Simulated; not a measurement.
# CuAgO2 (Pmmm): ballistic conductance

Aim: how many channels does CuAgO2 (Pmmm) offer at the Fermi level, and how does that depend on direction?

Main program and level: unnamed code; plane-wave DFT, PBE, PAW files; ballistic transport by layer matching (Landauer), zero bias.

This is a report of a sequence of runs, with most program output left out.

## Step 1: The structure

Symmetry: Pmmm, No. 47, orthorhombic system. The conventional cell has a = 2.816 Å, b = 3.354 Å, c = 5.404 Å, α = 90.00°, β = 90.00°, γ = 90.00°. Nearest to Cu lie 4 O at 1.88 Å. Nearest to Ag lie 4 O at 2.23 Å. O has 2 Cu at 1.88 Å and 2 Ag at 2.23 Å nearest. Farther neighbours and most contacts between anions are not listed.

Structure file:

```cif
data_structure
_symmetry_space_group_name_H-M 'P 1'
_symmetry_Int_Tables_number 1
_cell_length_a 2.8164
_cell_length_b 3.3539
_cell_length_c 5.4042
_cell_angle_alpha 90.000
_cell_angle_beta 90.000
_cell_angle_gamma 90.000
_cell_volume 51.05
loop_
_atom_site_label
_atom_site_type_symbol
_atom_site_fract_x
_atom_site_fract_y
_atom_site_fract_z
_atom_site_occupancy
Cu1 Cu 0.50000 0.50000 0.50000 1
Ag2 Ag 0.00000 0.00000 0.00000 1
O3 O 0.00000 0.50000 0.27085 1
O4 O 0.00000 0.50000 0.72915 1
```

## Step 2: Ground state

A single point of the primitive cell comes first: the pressure and the density of states show where the cell and the Fermi level stand, and the states by energy give velocity sums over the whole Fermi surface.

Input file input.yaml:

```yaml
crystal:
  lattice:
    - [2.81644281, 0.0, 0.0]
    - [0.0, 3.35389257, 0.0]
    - [0.0, 0.0, 5.40417723]
  atoms:
    - { symbol: Cu, position: [0.5, 0.5, 0.5] }
    - { symbol: Ag, position: [0.0, 0.0, 0.0] }
    - { symbol: O, position: [0.0, 0.5, 0.27084978] }
    - { symbol: O, position: [0.0, 0.5, 0.72915022] }
hamiltonian:
  xc: pbe
scf:
  occupations: { method: fermi_dirac, width: 0.1 }
kpoints:
  mp_grid: { grid: [14, 12, 8] }
output:
  states_by_energy: { minimum_broadening: 0.025 }
  dos: { projected: false, e_range: [-8, 6], de: 0.05 }
  forces: true
  stress: true
```

The run is started by

```console
$ dft run input.yaml --threads 2 --pin off --max-ram 4096MiB --backend cpu --events-out ev --progress --plain --runs-dir out
```

It took 6.4 min on 2 threads of Arm Neoverse V1, shared host; peak memory 0.97 GiB; 12 min of CPU time.

This run has no spin polarisation, although Cu can carry a moment.

This step gave:

```yaml
free_energy: -15347.1093 eV
energy_at_zero_smearing: -15347.0766 eV
fermi_energy: 10.90 eV
pressure: 5.043 GPa
```

The density of states has structure finer than the step of the table below, so its rows give means over 0.5 eV, whole bins alone (the curve runs from -8 to 4.4 eV). Peaks (eV: height): -5.85: 8.96, -4.80: 5.49, -3.20: 8.85, -2.90: 15.1, -2.35: 8.23, -2.10: 8.03, 4.10: 2.18.

Cut short of the highest computed levels, where the bands run out. Density of states against energy, zero at the Fermi level; means over each step:

```tsv
energy (eV)	density of states (states/eV a cell)
-7.5	0.257
-7.0	1.52
-6.5	2.45
-6.0	5.40
-5.5	4.52
-5.0	3.89
-4.5	3.07
-4.0	4.48
-3.5	5.75
-3.0	9.52
-2.5	6.68
-2.0	6.90
-1.5	1.51
-1.0	1.47
-0.5	1.63
0.0	2.01
0.5	2.16
1.0	0.793
1.5	0.0796
2.0	0.156
2.5	0.256
3.0	0.471
3.5	0.890
4.0	1.74
```

The pressure of 5.0 GPa shows that this functional would expand the cell, by an amount that the stiffness sets; the lattice is kept as given.

## Step 3: Current along the normal of (100)

The cell is set up so that its first two vectors span the (100) plane. A perfect crystal passes every channel, so the count of right-moving states at the Fermi level is the result. The mesh across the current, 24×16, is finer than the density's, because channels open and close sharply across the zone. Energies from -0.27 to 0.27 eV in steps of 0.036 eV cover the slope of the Fermi function at 300 K, so the program can form a conductance.

System of this step: CuAgO2. It takes space group Pmmm (No. 47, orthorhombic). The conventional cell has a = 2.816 Å, b = 3.354 Å, c = 5.404 Å, α = 90.00°, β = 90.00°, γ = 90.00°. Nearest to Ag lie 4 O at 2.23 Å. Nearest to O lie 2 Cu at 1.88 Å and 2 Ag at 2.23 Å. Nearest to Cu lie 4 O at 1.88 Å. built on the (1 0 0) plane. Farther neighbours and most contacts between anions are not listed.

Input file input.yaml:

```yaml
crystal:
  lattice:
    - [3.35389257, 0.0, 0.0]
    - [0.0, 5.40417723, 0.0]
    - [0.0, 0.0, 2.81644281]
  atoms:
    - { symbol: Ag, position: [0.0, 0.0, 0.0] }
    - { symbol: O, position: [0.5, 0.27084978, 0.0] }
    - { symbol: O, position: [0.5, 0.72915022, 0.0] }
    - { symbol: Cu, position: [0.5, 0.5, 0.5] }
hamiltonian:
  xc: pbe
scf:
  occupations: { method: fermi_dirac, width: 0.1 }
kpoints:
  mp_grid: { grid: [12, 8, 14] }
output:
  transmission:
    leads: [[0, 0]]
    kmesh: [24, 16]
    e_range: [-0.27, 0.27]
    de: 0.036
```

It took 5.4 min on 2 threads; peak memory 0.47 GiB.

Numbers from this step:

| Item | Value |
| --- | --- |
| energy at zero smearing | -15347.0767 eV |
| cell area | 18.13 Å² |
| ballistic conductance of the lead | 4.22e14 S/m² |
| estimated errors of the lead's conductance | 0, 8.1, 0.3 % (band edges, k-mesh, distance from neutral) |
| lead conductance per cell | 0.9865 G₀ |

Per spin. Open channels, zone mean, lead against energy, zero at the Fermi level:

```tsv
energy (eV)	open channels, zone mean, lead
-0.270	0.760
-0.234	0.828
-0.198	0.792
-0.162	0.805
-0.126	0.862
-0.090	0.969
-0.054	0.990
-0.018	0.979
0.018	0.984
0.054	0.969
0.090	1.11
0.126	1.11
0.162	1.09
0.198	1.10
0.234	1.12
0.270	1.14
```

Open channels over k1 and k2. At -0.0180 eV from the Fermi level (the log's summary may quote the solved energy on the other side of it).

Values, 12 rows by 16 columns, each cell a mean:
```
0.75 1.25 1.67 2.00 2.00 2.50 3.00 3.00 3.00 3.00 2.92 2.25 2.00 2.00 1.50 1.00
0.00 0.00 0.33 1.00 1.33 2.00 3.00 3.00 3.00 3.00 2.67 2.00 1.00 1.00 0.00 0.00
0.00 0.00 0.00 0.00 0.17 0.50 1.00 2.00 2.25 1.75 0.67 0.50 0.00 0.00 0.00 0.00
0.00 0.00 0.00 0.00 0.00 0.17 1.25 1.58 1.50 1.67 0.75 0.08 0.00 0.00 0.00 0.00
0.00 0.00 0.00 0.00 0.17 0.83 1.00 0.33 0.00 0.67 1.00 0.67 0.00 0.00 0.00 0.00
0.00 0.00 0.00 0.00 0.33 1.00 1.00 0.33 0.00 0.67 1.00 1.00 0.00 0.00 0.00 0.00
0.00 0.00 0.00 0.00 0.25 0.92 1.00 0.33 0.00 0.67 1.00 0.83 0.00 0.00 0.00 0.00
0.00 0.00 0.00 0.00 0.00 0.33 1.17 1.17 1.00 1.33 0.83 0.17 0.00 0.00 0.00 0.00
0.00 0.00 0.00 0.00 0.00 0.00 0.58 1.75 2.00 1.50 0.17 0.00 0.00 0.00 0.00 0.00
0.00 0.00 0.17 0.50 1.00 2.00 3.00 3.00 3.00 3.00 2.67 2.00 0.50 0.50 0.00 0.00
0.50 0.83 1.33 2.00 2.00 2.33 3.00 3.00 3.00 3.00 2.83 2.17 2.00 2.00 1.00 0.67
1.00 1.17 2.00 2.00 2.00 2.67 3.00 3.00 3.00 3.00 3.00 2.33 2.00 2.00 1.75 1.08
```
Columns: k1 (b1) from -0.5 to 0.458; rows upwards: k2 (b2) from -0.5 to 0.438.

K parallel (0, 0); listed up to 1.5 Å⁻¹. The Im kz of the slowest decaying states by energy, zero at the Fermi level:

```tsv
energy (eV)	decay 1 (Å⁻¹)	decay 2 (Å⁻¹)	decay 3 (Å⁻¹)	decay 4 (Å⁻¹)
-0.270	0.329	0.345	0.374	0.601
-0.234	0.327	0.338	0.378	0.577
-0.198	0.324	0.331	0.382	0.551
-0.162	0.321	0.322	0.386	0.522
-0.126	0.313	0.319	0.389	0.489
-0.090	0.303	0.316	0.393	0.453
-0.054	0.293	0.313	0.396	0.410
-0.018	0.280	0.309	0.360	0.400
0.018	0.267	0.298	0.306	0.403
0.054	0.211	0.252	0.302	0.406
0.090	0.234	0.299	0.409	0.697
0.126	0.214	0.295	0.412	0.703
0.162	0.190	0.290	0.415	0.710
0.198	0.159	0.286	0.418	0.716
0.234	0.115	0.281	0.421	0.722
0.270	0.0109	0.277	0.424	0.728
```

The program's largest error estimate for it is 8.1 %, from the k-mesh.

By hand: G/A = G0 N/A = 7.748×10⁻⁵ S × 0.9865 / 18.13×10⁻²⁰ m² = 0.422×10¹⁵ S/m², with N the thermal mean of the channels per spin.

## Step 4: Current along the normal of (010)

The cell is set up so that its first two vectors span the (010) plane. A perfect crystal passes every channel, so the count of right-moving states at the Fermi level is the result.

This run holds the same structure in another cell (a 3.354 → 5.404 Å, b 5.404 → 2.816 Å, c 2.816 → 3.354 Å).

Input file input.yaml:

```yaml
crystal:
  lattice:
    - [5.40417723, 0.0, 0.0]
    - [0.0, 2.81644281, 0.0]
    - [0.0, 0.0, 3.35389257]
  atoms:
    - { symbol: Ag, position: [0.0, 0.0, 0.0] }
    - { symbol: O, position: [0.27084978, 0.0, 0.5] }
    - { symbol: O, position: [0.72915022, 0.0, 0.5] }
    - { symbol: Cu, position: [0.5, 0.5, 0.5] }
hamiltonian:
  xc: pbe
scf:
  occupations: { method: fermi_dirac, width: 0.1 }
kpoints:
  mp_grid: { grid: [8, 14, 12] }
output:
  transmission:
    leads: [[0, 0]]
    kmesh: [16, 30]
    e_range: [-0.27, 0.27]
    de: 0.036
```

Run time: 5.4 min. Hardware: 2 threads; peak memory 0.52 GiB; 10 min of CPU time.

Numbers from this step:

```
cell area                                  : 15.22 Å²
ballistic conductance of the lead          : 4.39e14 S/m²
estimated errors of the lead's conductance : 0, 6.8, 0.1 % (band edges, k-mesh, distance from neutral)
lead conductance per cell                  : 0.8625 G₀
```

Per spin. Open channels, zone mean, lead against energy, zero at the Fermi level:

```tsv
energy (eV)	open channels, zone mean, lead
-0.270	0.833
-0.234	0.879
-0.198	0.896
-0.162	0.902
-0.126	0.919
-0.090	0.904
-0.054	0.842
-0.018	0.883
0.018	0.863
0.054	0.867
0.090	0.815
0.126	0.756
0.162	0.694
0.198	0.673
0.234	0.610
0.270	0.585
```

Open channels over k1 and k2. At -0.0180 eV from the Fermi level (the log's summary may quote the solved energy on the other side of it).

Values, 22 rows by 16 columns, each cell a mean:
```
2.00 2.00 1.00 1.00 1.00 1.00 1.00 1.00 1.00 1.00 1.00 1.00 1.00 1.00 1.00 2.00
1.47 1.47 0.47 1.00 1.00 1.00 1.00 1.00 1.00 1.00 1.00 1.00 1.00 1.00 0.47 1.47
1.00 1.00 1.60 0.20 0.20 1.00 1.00 1.00 1.00 1.00 1.00 1.00 0.20 0.20 1.60 1.00
1.00 1.00 2.00 0.67 0.00 0.67 1.00 1.00 1.00 1.00 1.00 0.67 0.00 0.67 2.00 1.00
1.00 1.60 2.00 2.00 0.00 0.00 1.00 1.00 1.00 1.00 1.00 0.00 0.00 2.00 2.00 1.60
1.00 1.13 1.87 2.00 0.00 0.13 1.00 1.00 1.00 1.00 1.00 0.13 0.00 2.00 1.87 1.13
1.00 1.00 1.00 1.60 0.40 1.00 1.00 1.00 1.00 1.00 1.00 1.00 0.40 1.60 1.00 1.00
0.33 0.33 0.33 0.33 1.00 1.00 1.00 1.00 1.00 1.00 1.00 1.00 1.00 0.33 0.33 0.33
0.00 0.00 0.00 0.00 1.00 1.00 1.00 1.00 1.00 1.00 1.00 1.00 1.00 0.00 0.00 0.00
0.00 0.00 0.00 0.00 1.00 1.00 1.00 1.00 1.00 1.00 1.00 1.00 1.00 0.00 0.00 0.00
0.00 0.00 0.00 0.00 1.00 1.00 1.00 1.00 1.00 1.00 1.00 1.00 1.00 0.00 0.00 0.00
0.00 0.00 0.00 0.00 1.00 1.00 1.00 1.00 1.00 1.00 1.00 1.00 1.00 0.00 0.00 0.00
0.00 0.00 0.00 0.00 1.00 1.00 1.00 1.00 1.00 1.00 1.00 1.00 1.00 0.00 0.00 0.00
0.07 0.07 0.07 0.07 1.00 1.00 1.00 1.00 1.00 1.00 1.00 1.00 1.00 0.07 0.07 0.07
1.00 1.00 1.00 1.33 0.67 1.00 1.00 1.00 1.00 1.00 1.00 1.00 0.67 1.33 1.00 1.00
1.00 1.00 1.60 2.00 0.00 0.40 1.00 1.00 1.00 1.00 1.00 0.40 0.00 2.00 1.60 1.00
1.00 1.73 2.00 2.00 0.00 0.00 1.00 1.00 1.00 1.00 1.00 0.00 0.00 2.00 2.00 1.73
1.00 1.00 2.00 1.20 0.00 0.40 1.00 1.00 1.00 1.00 1.00 0.40 0.00 1.20 2.00 1.00
1.00 1.00 2.00 0.00 0.00 1.00 1.00 1.00 1.00 1.00 1.00 1.00 0.00 0.00 2.00 1.00
1.20 1.20 0.33 0.93 0.93 1.00 1.00 1.00 1.00 1.00 1.00 1.00 0.93 0.93 0.33 1.20
2.00 2.00 1.00 1.00 1.00 1.00 1.00 1.00 1.00 1.00 1.00 1.00 1.00 1.00 1.00 2.00
2.00 2.00 1.00 1.00 1.00 1.00 1.00 1.00 1.00 1.00 1.00 1.00 1.00 1.00 1.00 2.00
```
Columns: k1 (b1) from -0.5 to 0.438; rows upwards: k2 (b2) from -0.5 to 0.467.

K parallel (0, 0); listed up to 1.5 Å⁻¹. The Im kz of the slowest decaying states by energy, zero at the Fermi level:

```tsv
energy (eV)	decay 1 (Å⁻¹)	decay 2 (Å⁻¹)	decay 3 (Å⁻¹)	decay 4 (Å⁻¹)
-0.270	0.291	0.342	0.561	0.797
-0.234	0.254	0.338	0.560	0.799
-0.198	0.180	0.334	0.559	0.801
-0.162	0.313	0.330	0.558	0.803
-0.126	0.326	0.370	0.557	0.805
-0.090	0.321	0.406	0.556	0.807
-0.054	0.317	0.434	0.556	0.808
-0.018	0.313	0.456	0.554	0.810
0.018	0.308	0.476	0.553	0.812
0.054	0.303	0.493	0.552	0.814
0.090	0.298	0.509	0.551	0.816
0.126	0.293	0.523	0.550	0.817
0.162	0.288	0.536	0.549	0.819
0.198	0.282	0.548	0.548	0.821
0.234	0.277	0.546	0.559	0.822
0.270	0.271	0.545	0.570	0.824
```

The ballistic conductance of the lead is 4.4e14 S/m², 4.1 % over the 4.2e14 S/m² of the last finished run, within the error estimates, leads' steps apart, of 8.1 and 6.8 %.

## Step 5: Current along the normal of (001)

The cell is set up so that its first two vectors span the (001) plane. A perfect crystal passes every channel, so the count of right-moving states at the Fermi level is the result.

System of this step: CuAgO2. Symmetry: Pmmm, No. 47, orthorhombic system. The conventional cell has a = 2.816 Å, b = 3.354 Å, c = 5.404 Å, α = 90.00°, β = 90.00°, γ = 90.00°. Ag has 4 O at 2.23 Å nearest. Nearest to O lie 2 Cu at 1.88 Å and 2 Ag at 2.23 Å. Nearest to Cu lie 4 O at 1.88 Å. built on the (0 0 1) plane. Farther neighbours and most contacts between anions are not listed.

Input file input.yaml:

```yaml
crystal:
  lattice:
    - [2.81644281, 0.0, 0.0]
    - [0.0, 3.35389257, 0.0]
    - [0.0, 0.0, 5.40417723]
  atoms:
    - { symbol: Ag, position: [0.0, 0.0, 0.0] }
    - { symbol: O, position: [0.0, 0.5, 0.27084978] }
    - { symbol: Cu, position: [0.5, 0.5, 0.5] }
    - { symbol: O, position: [0.0, 0.5, 0.72915022] }
hamiltonian:
  xc: pbe
scf:
  occupations: { method: fermi_dirac, width: 0.1 }
kpoints:
  mp_grid: { grid: [14, 12, 8] }
output:
  transmission:
    leads: [[0, 0]]
    kmesh: [30, 24]
    e_range: [-0.27, 0.27]
    de: 0.036
```

The job ended after 3 min (2 threads; peak memory 0.53 GiB).

Numbers from this step:

```
cell area                                  : 9.446 Å²
ballistic conductance of the lead          : 5.80e14 S/m²
estimated errors of the lead's conductance : 0, 4.3, 0.4 % (band edges, k-mesh, distance from neutral)
lead conductance per cell                  : 0.7066 G₀
```

Per spin. The open channels, zone mean, lead by energy, zero at the Fermi level:

```tsv
energy (eV)	open channels, zone mean, lead
-0.270	0.564
-0.234	0.544
-0.198	0.564
-0.162	0.568
-0.126	0.613
-0.090	0.694
-0.054	0.686
-0.018	0.697
0.018	0.714
0.054	0.742
0.090	0.738
0.126	0.760
0.162	0.746
0.198	0.771
0.234	0.765
0.270	0.776
```

Open channels over k1 and k2. At -0.0180 eV from the Fermi level (the log's summary may quote the solved energy on the other side of it).

Ten even steps from '0' (0.00) to '9' (2.00):
```
555555550000000000000005555555
555555550000000000000005555555
055555550000000000000005555555
005555555000000000000055555550
000555555000000000000055555500
000555555500000000000555555500
000555555500055555000555555500
555555555555555555555555555555
555005555995555555559955550055
555900099995555555559999000955
000555559995555555559995555500
000555559995555555559995555500
000555559995555555559995555500
555900099995555555559999000955
555005555995555555559955550055
555555555555555555555555555555
000555555500055555000555555500
000555555500000000000555555500
000555555000000000000055555500
005555555000000000000055555550
055555550000000000000005555555
555555550000000000000005555555
555555550000000000000005555555
555555550000000000000005555555
```
Columns: k1 (b1) from -0.5 to 0.467; rows upwards: k2 (b2) from -0.5 to 0.458.

K parallel (0, 0); listed up to 1.5 Å⁻¹. Im kz of the slowest decaying states against energy, zero at the Fermi level:

```tsv
energy (eV)	decay 1 (Å⁻¹)	decay 2 (Å⁻¹)	decay 3 (Å⁻¹)
-0.270	0.266	0.413	0.681
-0.234	0.264	0.411	0.685
-0.198	0.262	0.409	0.689
-0.162	0.260	0.407	0.693
-0.126	0.258	0.404	0.698
-0.090	0.256	0.401	0.702
-0.054	0.253	0.398	0.706
-0.018	0.250	0.394	0.710
0.018	0.248	0.390	0.714
0.054	0.245	0.386	0.718
0.090	0.242	0.381	0.721
0.126	0.238	0.375	0.725
0.162	0.235	0.369	0.729
0.198	0.231	0.362	0.733
0.234	0.228	0.355	0.737
0.270	0.224	0.347	0.740
```

The ballistic conductance of the lead is 5.8e14 S/m², 32 % over the 4.4e14 S/m² of the last finished run.

(Part 1 of 2 ends here.)

[Logs are printed without paths, hosts, clocks, repeated set-up lines and the standing remarks that a program may print on its own settings, such as how far it seeks lower states.]

[Hosts, paths, dates, database ids (printed as entryN), source tags and the programs' standing remarks are cut or masked in the printed files.]
